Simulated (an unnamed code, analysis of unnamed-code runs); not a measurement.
# LiBr (Fm-3m): V_Br, q = 0

Wanted: the geometry of V_Br at charge 0 in LiBr (Fm-3m), and the states that it brings. We take a cell of 128 host atoms with 1 Br taken out.

Calculated with the unnamed code; plane-wave PAW DFT, PBE; relaxation and single points of a defect supercell.

## 1. The starting structure

The cell holds 127 atoms: 64 Li and 63 Br. Cell: a = 15.581 Å, b = 15.581 Å, c = 15.581 Å, α = 60.0°, β = 60.0°, γ = 60.0°. It derives from LiBr (space group Fm-3m). Nearest the centre at fractional (0.375, 0.375, 0.625): Li46 at 2.75 Å, Li52 at 2.75 Å, Li54 at 2.75 Å, Li78 at 2.75 Å, Li76 at 2.75 Å, Li84 at 2.75 Å, Br40 at 3.90 Å, Br14 at 3.90 Å.

Known beforehand: the electronic dielectric constant, 3.56, and the static one, 12.63, from a response run on this crystal (DFPT, PBEsol) at that run's own cell.

The cell's shortest repeat is 15.6 Å.

Spin is on, and the cell's moment is fixed at 1 μB.

## 2. Geometry, PBE

Random displacements of about 0.05 Å break the site symmetry at the start, so that the relaxation can reach a distorted minimum if there is one. Forces are taken at the zone centre alone. The electron count is odd, so at least one spin is unpaired; this run locks the moment at 1 μB.

The input, q0_M1.relax_smeared/input.yaml:

```yaml
crystal:
  lattice:
    - [0.0, 2.75444022, 2.75444022]
    - [2.75444022, 0.0, 2.75444022]
    - [2.75444022, 2.75444022, 0.0]
  atoms:
    - { symbol: Li, position: [0.0, 0.0, 0.0] }
    - { symbol: Br, position: [0.5, 0.5, 0.5] }
  supercell: [4, 4, 4]
  defects: [{ vacancy: 45 }]
basis:
  ecutwfc: 420
  xc_grid: 2
hamiltonian:
  xc: pbe
kpoints:
  mp_grid: { grid: [1, 1, 1] }
magnetization:
  spin_polarized: true
  initial_magnetization: 1
  spin_locking: { lock_magnetization: hard }
scf:
  occupations: { method: fermi_dirac, width: 0.01 }
  max_iter: 80
output:
  forces: true
  charged_corrections: { epsilon: 3.56, static_epsilon: 12.63 }
relax:
  f_tol: 0.01
  max_steps: 80
  random_displacement: { amplitude: 0.05, seed: 8 }
checkpoint:
  write: "../q0_M1.relax_smeared.run"
  compress: false
  write_wavefunctions: true
  write_every: 100000
```

Started as:

```console
dft run input.yaml --threads 4 --pin off --max-ram 7536MiB --backend cpu --events-out ev --progress --plain --runs-dir out
```

Numbers of over 12 decimals in the logs are rounded to 6 here.

The program printed:

```text
[... repeated set-up lines and file paths are left out, and long positions are rounded to six places ...]
Engine: dft, x86_64-unknown-linux-gnu
Pseudopotentials: kind: paw
Pseudopotential: Li, paw, valence charge 3, recommended cutoff 420 eV (normal), Li.paw
Pseudopotential: Br, paw, valence charge 7, recommended cutoff 420 eV (normal), Br.paw
Functional definition: PBE
  parameter kappa = 0.804
  parameter beta = 0.066725
  exchange = pbe_x(kappa = kappa, mu = beta*pi^2/3)
  correlation = pbe_c(beta = beta)
Crystal: 127 atoms, lattice volume = 2674.915 Å³
Basis set: ecut = 420 eV, 52201 PW (Γ), exchange–correlation on 216×216×216 points (8 copies of the dense FFT grid, shifted against one another)
Bands: 444, of which v1, the nominal top of the filled ones, is band 317 counted from 1 (316 counted from 0)
Symmetry: 1 space group operations
k-points: 1
Non-local potential: Li, projectors of the file, l = 0: 3, l = 1: 2, l = 2: 1
Non-local potential: Br, projectors of the file, l = 0: 2, l = 1: 2, l = 2: 2
PAW form: soft (Blöchl's): semilocal exchange-correlation on the pseudo side does not see the compensation charge
PAW one-centre angular grid: Li, 110 points (default); XC on 64 Gauss nodes
PAW one-centre angular grid: Br, 110 points (default); XC on 64 Gauss nodes
Initial density: superposition of atomic densities (chi_scale 0.1, normalization cell, long waves kept (reshape's long-wave potential 0.16 eV rms))
Starting moments: Σ|m| = 1 μB on 127 of 127 sites
Initial wavefunctions: pseudopotential atomic-orbital guess
Functional: x = pbe(κ = 0.804, μ = 0.219515), c = pbe(β = 0.066725)
iter 1 solved again at ethr=1.76e-3 eV; its pass at ethr=3.10e-3 eV (dr2=1.12e1 eV) is discarded
SCF iter   1: F=—  HF=-188635.437639 eV  |F-HF|=—  |Δ(HF+E_count)|=         —  Δρ=1.17e-2 (↑1.08e-2 ↓1.17e-2)  dr2=1.12e1  dr2_m=3.14e-2  M=1.000 μB ∫|m|=1.008 μB  β_m=0.30  ethr=1.76e-3  ⟨swp⟩=19.0  Hψ=10706  notcnv=0  defer=12
preconditioner: auto → Resta (q_TF=auto, 2.146 Å⁻¹)  ε∞=3.7  [insulator: Δε(μ)=1.521 eV  Ē_g=8.497 eV  σ=0.010 eV  W_gap=1.00  n_scr=458 (ndim 8)  ℏωp=14.0 eV  f_vac=0.000  D(μ)=0.00/eV (n_scr^D=0)  ε∞_Penn≈3.7]
spin=Collinear: Resta preconditioning applied to the charge; magnetization (m = ρ↑ − ρ↓) channel mixes plain (no charge-response kernel on spin).
SCF iter   2: F=—  HF=-188634.411822 eV  |F-HF|=—  |Δ(HF+E_count)|=    1.03e0  Δρ=8.60e-3 (↑7.95e-3 ↓8.60e-3)  dr2=6.17e0  dr2_m=1.73e-2  M=1.000 μB ∫|m|=1.011 μB  β_m=0.65  ethr=1.76e-3  ⟨swp⟩=2.0  Hψ=1040  notcnv=0  defer=232
SCF iter   3: F=—  HF=-188633.356465 eV  |F-HF|=—  |Δ(HF+E_count)|=    1.06e0  Δρ=9.09e-4 (↑9.06e-4 ↓9.09e-4)  dr2=1.28e-1  dr2_m=6.37e-5  M=1.000 μB ∫|m|=1.035 μB  β_m=0.82  ethr=9.75e-4  ⟨swp⟩=3.0  Hψ=1063  notcnv=0  defer=238
SCF iter   4: F=—  HF=-188633.424618 eV  |F-HF|=—  |Δ(HF+E_count)|=   6.82e-2  Δρ=1.75e-4 (↑1.72e-4 ↓1.75e-4)  dr2=3.36e-3  dr2_m=4.66e-6  M=1.000 μB ∫|m|=1.031 μB  β_m=0.91  ethr=2.03e-5  ⟨swp⟩=3.0  Hψ=1420  notcnv=0  defer=244
SCF iter   5: F=—  HF=-188633.428506 eV  |F-HF|=—  |Δ(HF+E_count)|=   3.89e-3  Δρ=4.50e-5 (↑4.37e-5 ↓4.50e-5)  dr2=2.48e-4  dr2_m=2.42e-7  M=1.000 μB ∫|m|=1.031 μB  β_m=0.96  ethr=5.30e-7  ⟨swp⟩=2.5  Hψ=1232  notcnv=0  defer=244
SCF iter   6: F=—  HF=-188633.428908 eV  |F-HF|=—  |Δ(HF+E_count)|=   4.02e-4  Δρ=7.54e-6 (↑7.54e-6 ↓7.38e-6)  dr2=7.22e-6  dr2_m=3.96e-8  M=1.000 μB ∫|m|=1.032 μB  β_m=0.98  ethr=3.92e-8  ⟨swp⟩=3.0  Hψ=1279  notcnv=0  defer=244
SCF iter   7: F=-188633.428915 eV  HF=-188633.428915 eV  |F-HF|=8.59e-8  |Δ(HF+E_count)|=   6.95e-6  Δρ=1.81e-6 (↑1.80e-6 ↓1.81e-6)  dr2=5.88e-7  dr2_m=2.62e-10  M=1.000 μB ∫|m|=1.032 μB  ethr=3.95e-10  ⟨swp⟩=4.0  Hψ=2358  notcnv=0
SCF 1 converged in 7 iterations: F = -188633.428915 eV  dr2 = 5.88e-7
  greatest PAW one-centre occupation: 1.000 electrons in one spin orbital (limit 2), on the Li atom at site 67 (counted from 0), in its partial waves of l = 0
relax step   1: F+E_penalty+E_count = -188633.42891519 eV  Δ(F+E_penalty+E_count) = +0.000e0 eV  max|allowed force component| = 1.662e-1 eV/Å  Δτ_max = 0.0000 Å  (7 SCF iters, dr2 threshold 2.50e-6 eV, accepted)
[... the SCF cycles and remarks between the steps are left out from here to the last step ...]
relax step   2: F+E_penalty+E_count = -188633.21914195 eV  Δ(F+E_penalty+E_count) = +2.098e-1 eV  max|allowed force component| = 3.840e-1 eV/Å  Δτ_max = 0.1923 Å  (6 SCF iters, dr2 threshold 1.73e-6 eV, rejected (line search))
SCF iter   1: F=—  HF=-188633.668675 eV  |F-HF|=—  |Δ(HF+E_count)|=         —  Δρ=1.80e-3 (↑1.66e-3 ↓1.80e-3)  dr2=2.22e-1  dr2_m=2.33e-4  M=1.000 μB ∫|m|=1.040 μB  β_m=0.30  ethr=2.40e-4  ⟨swp⟩=8.5  Hψ=3161  notcnv=0  defer=127
SCF iter   2: F=—  HF=-188633.680168 eV  |F-HF|=—  |Δ(HF+E_count)|=   1.15e-2  Δρ=1.30e-3 (↑1.19e-3 ↓1.30e-3)  dr2=1.12e-1  dr2_m=1.26e-4  M=1.000 μB ∫|m|=1.037 μB  β_m=0.65  ethr=3.51e-5  ⟨swp⟩=1.5  Hψ=1028  notcnv=0  defer=244
SCF iter   3: F=—  HF=-188633.700682 eV  |F-HF|=—  |Δ(HF+E_count)|=   2.05e-2  Δρ=1.25e-4 (↑1.20e-4 ↓1.25e-4)  dr2=1.83e-3  dr2_m=7.55e-7  M=1.000 μB ∫|m|=1.032 μB  β_m=0.82  ethr=1.77e-5  ⟨swp⟩=2.0  Hψ=1034  notcnv=0  defer=244
SCF iter   4: F=—  HF=-188633.700749 eV  |F-HF|=—  |Δ(HF+E_count)|=   6.65e-5  Δρ=3.41e-5 (↑3.37e-5 ↓3.41e-5)  dr2=1.66e-4  dr2_m=5.17e-8  M=1.000 μB ∫|m|=1.032 μB  β_m=0.78  ethr=2.89e-7  ⟨swp⟩=2.0  Hψ=1029  notcnv=0  defer=244
SCF iter   5: F=—  HF=-188633.700738 eV  |F-HF|=—  |Δ(HF+E_count)|=   1.06e-5  Δρ=1.24e-5 (↑1.19e-5 ↓1.24e-5)  dr2=1.29e-5  dr2_m=2.05e-8  M=1.000 μB ∫|m|=1.032 μB  β_m=0.89  ethr=2.62e-8  ⟨swp⟩=2.0  Hψ=1023  notcnv=0  defer=244
SCF iter   6: F=—  HF=-188633.700868 eV  |F-HF|=—  |Δ(HF+E_count)|=   1.30e-4  Δρ=1.70e-6 (↑1.68e-6 ↓1.70e-6)  dr2=5.97e-7  dr2_m=1.80e-10  M=1.000 μB ∫|m|=1.032 μB  β_m=0.90  ethr=2.03e-9  ⟨swp⟩=2.0  Hψ=1182  notcnv=0  defer=244
SCF iter   7: F=-188633.700868 eV  HF=-188633.700868 eV  |F-HF|=1.67e-8  |Δ(HF+E_count)|=   1.77e-7  Δρ=4.85e-7 (↑4.66e-7 ↓4.85e-7)  dr2=3.06e-8  dr2_m=1.30e-10  M=1.000 μB ∫|m|=1.032 μB  ethr=1.58e-11  ⟨swp⟩=4.0  Hψ=2424  notcnv=0
SCF 3 converged in 7 iterations: F = -188633.700868 eV  dr2 = 3.06e-8
relax step   3: F+E_penalty+E_count = -188633.70086812 eV  Δ(F+E_penalty+E_count) = -2.720e-1 eV  max|allowed force component| = 6.876e-3 eV/Å  Δτ_max = 0.0750 Å  (7 SCF iters, accepted)
NSCF: frozen V_eff on 1 k-points
the band table was solved once a step of the walk had ended and its energy, with any forces and stress, was formed, with the checks that follow a solve (4484 applications of the Hamiltonian). They found nothing against the state; [...]
SCF converged after 7 iterations
Stability checked in part: among states of this total moment the steps that led to this state did not find it unstable. No probe was made; neither looks for a lower state of another moment (fixed_total_moment; see scf.lower_state_search)
Magnetization: 1.0000 μB (317.0000 up, 316.0000 down)
Absolute magnetization: 1.0320 μB (∫|ρ↑−ρ↓|, with the PAW one-centre terms)
Spin contamination: 0.0010 ħ² per cell (⟨S²⟩ above its minimum at these occupations)
Per-site moments (μB) at R_I (Å): [(1.531345239899321e-5, 1.134450), (0.000130722, 1.135285), (0.000116402, 1.135762), [... 124 left out ...]
Free energy (F): -188633.700868 eV
Harris-Foulkes:  -188633.700868 eV  (|F-HF|=1.67e-8)
Internal energy: -188633.700868 eV  (E = F + TS)
E sigma→0 (E₀):  -188633.700868 eV
Fermi energy:    5.875921 (↑ 6.176832, ↓ 4.118289) eV
--- Per-component energies (eV) ---
  E_band       = -6592.655496
  E_kinetic    = 9824.577104
  E_local      = -20227.989594  (includes V_loc(G=0)·N_el)
  E_nonlocal   = 2304.046211
  E_hartree    = 5259.032599
  E_xc         = -17393.660960
  E_vxc        = -7465.400246  (∫ρ·V_xc dr)
  E_paw        = -142881.037633  (= ΣΔE_a)
  E_vpaw       = -1545.954969  (= ΣTr[D̂ρ^β])
  E_aug_tail   = 0.000038  (compensation charges beyond the density's cutoff)
  E_ewald      = -25518.668634
  E_smearing   = -0.000000  (= −TS)
  E_closure    = -0.000000  (closes the sum)
  Σ components = -188633.700868   (vs F -188633.700868, Δ=0.00e0)
--- Forces (eV/Å), atoms counted from 1 ---
  atom   1  Li    -0.00129352     0.00217777     0.00125824
  atom   2  Br     0.00138840     0.00582928    -0.00195819
  [... 43 atoms left out ...]
  atom  46  Li     0.00158619    -0.00271064    -0.00141903
  atom  47  Br     0.00097764    -0.00016756     0.00120316
  [... 4 atoms left out ...]
  atom  52  Li    -0.00176825    -0.00628762    -0.00002550
  atom  53  Br    -0.00118580     0.00179792     0.00100836
  atom  54  Li     0.00393532    -0.00472228     0.00032323
  [... 14 atoms left out ...]
  atom  69  Br     0.00288654     0.00196296    -0.00202481
  [... 5 atoms left out ...]
  atom  75  Br     0.00262504    -0.00118912    -0.00471275
  atom  76  Li    -0.00447521    -0.00139781    -0.00326381
  [... 1 atom left out ...]
  atom  78  Li    -0.00325908     0.00477684     0.00385439
  [... 5 atoms left out ...]
  atom  84  Li     0.00114836    -0.00280157     0.00475231
  [... 43 atoms left out ...]
  max |Σ_I F_I| component: 1.69e-5 eV/Å
--- Band table (eV) ---
  k-point 0 ↑: bands = ["-42.5018", "-42.5007", "-42.5004", "-42.5003", [... 436 left out ...] "10.6793", "10.6794", "10.6797", "10.7091"]
  k-point 0 ↓: bands = ["-42.5017", "-42.5006", "-42.5001", "-42.4999", [... 436 left out ...] "10.6822", "10.6822", "10.6825", "10.7264"]
--- Relaxed structure (3 steps of the walk, 2 accepted, 0 SCFs on fresh bases) ---
  F+E_penalty+E_count = -188633.70086812 eV   max|allowed force component| = 6.876e-3 eV/Å
  atoms:
    - { symbol: Li, position: [5.594821535016111e-6, 4.531963742464903e-6, -0.000294] }
    - { symbol: Br, position: [0.125474, 0.124902, 0.124259] }
    [... 43 atoms left out ...]
    - { symbol: Li, position: [0.251334, 0.250588, 0.748951] }
    - { symbol: Br, position: [0.375362, 0.374735, 0.872873] }
    [... 4 atoms left out ...]
    - { symbol: Li, position: [0.251969, 0.498199, 0.501259] }
    - { symbol: Br, position: [0.375338, 0.622959, 0.624602] }
    - { symbol: Li, position: [0.251968, 0.498159, 0.748724] }
    [... 14 atoms left out ...]
    - { symbol: Br, position: [0.623443, 0.126920, 0.624335] }
    [... 5 atoms left out ...]
    - { symbol: Br, position: [0.623811, 0.374993, 0.376171] }
    - { symbol: Li, position: [0.499249, 0.251431, 0.500676] }
    [... 1 atom left out ...]
    - { symbol: Li, position: [0.498747, 0.251289, 0.748546] }
    [... 5 atoms left out ...]
    - { symbol: Li, position: [0.499399, 0.498322, 0.500981] }
    [... 43 atoms left out ...]
```

It took 69 s on 4 threads of AMD EPYC 9R45, shared host; peak memory 6.2 GiB.

Step by step:

| step | energy less that of the first step (eV) | largest force component (eV/Å) |
| --- | --- | --- |
| 1 | 0.0000 | 0.1662 |
| 2 | 0.2098 | 0.3840 |
| 3 | -0.2720 | 0.0069 |

Relaxation step 2 was tried and not accepted.

The atoms that moved most (Å, from the sites as typed, ahead of the random displacement, the mean shift of all atoms taken out):

| atom | dx | dy | dz | length |
| --- | --- | --- | --- | --- |
| Li52 | 0.000 | 0.036 | 0.000 | 0.036 |
| Br69 | 0.020 | -0.024 | 0.002 | 0.031 |
| Br51 | -0.002 | 0.025 | -0.019 | 0.031 |
| Br22 | -0.021 | 0.023 | -0.001 | 0.031 |
| Br38 | 0.022 | -0.001 | 0.020 | 0.030 |
| Li76 | 0.029 | 0.000 | 0.006 | 0.030 |
| Li78 | 0.004 | -0.029 | -0.001 | 0.030 |
| Br14 | 0.003 | 0.022 | 0.019 | 0.030 |

The largest force component ends at 0.0069 eV/Å, within the tolerance of 0.01 eV/Å. The energy fell by 0.27 eV, counted from the randomly displaced start.

Neighbours of the ideal centre at the end:

| atom | distance (Å) |
| --- | --- |
| Li52 | 2.719 |
| Li54 | 2.720 |
| Li78 | 2.725 |
| Li84 | 2.729 |
| Li76 | 2.731 |
| Li46 | 2.733 |
| Br22 | 3.860 |
| Br47 | 3.863 |
| Br53 | 3.863 |
| Br16 | 3.864 |
| Br40 | 3.865 |
| Br14 | 3.865 |
| Br51 | 3.866 |
| Br69 | 3.868 |
| Br38 | 3.869 |
| Br77 | 3.870 |

(Continued in part 2 of 2.)

[Logs are printed without paths, hosts, clocks, repeated set-up lines and the standing remarks that a program may print on its own settings, such as how far it seeks lower states.]

[Hosts, paths, dates, database ids (printed as entryN), source tags and the programs' standing remarks are cut or masked in the printed files.]

[A defect's name tells the site on which it was built; relaxed atoms can leave that site.]

[For some hosts the program warned that the k-mesh of the response run may be too coarse for force constants and the static dielectric constant; such warnings are not shown here.]
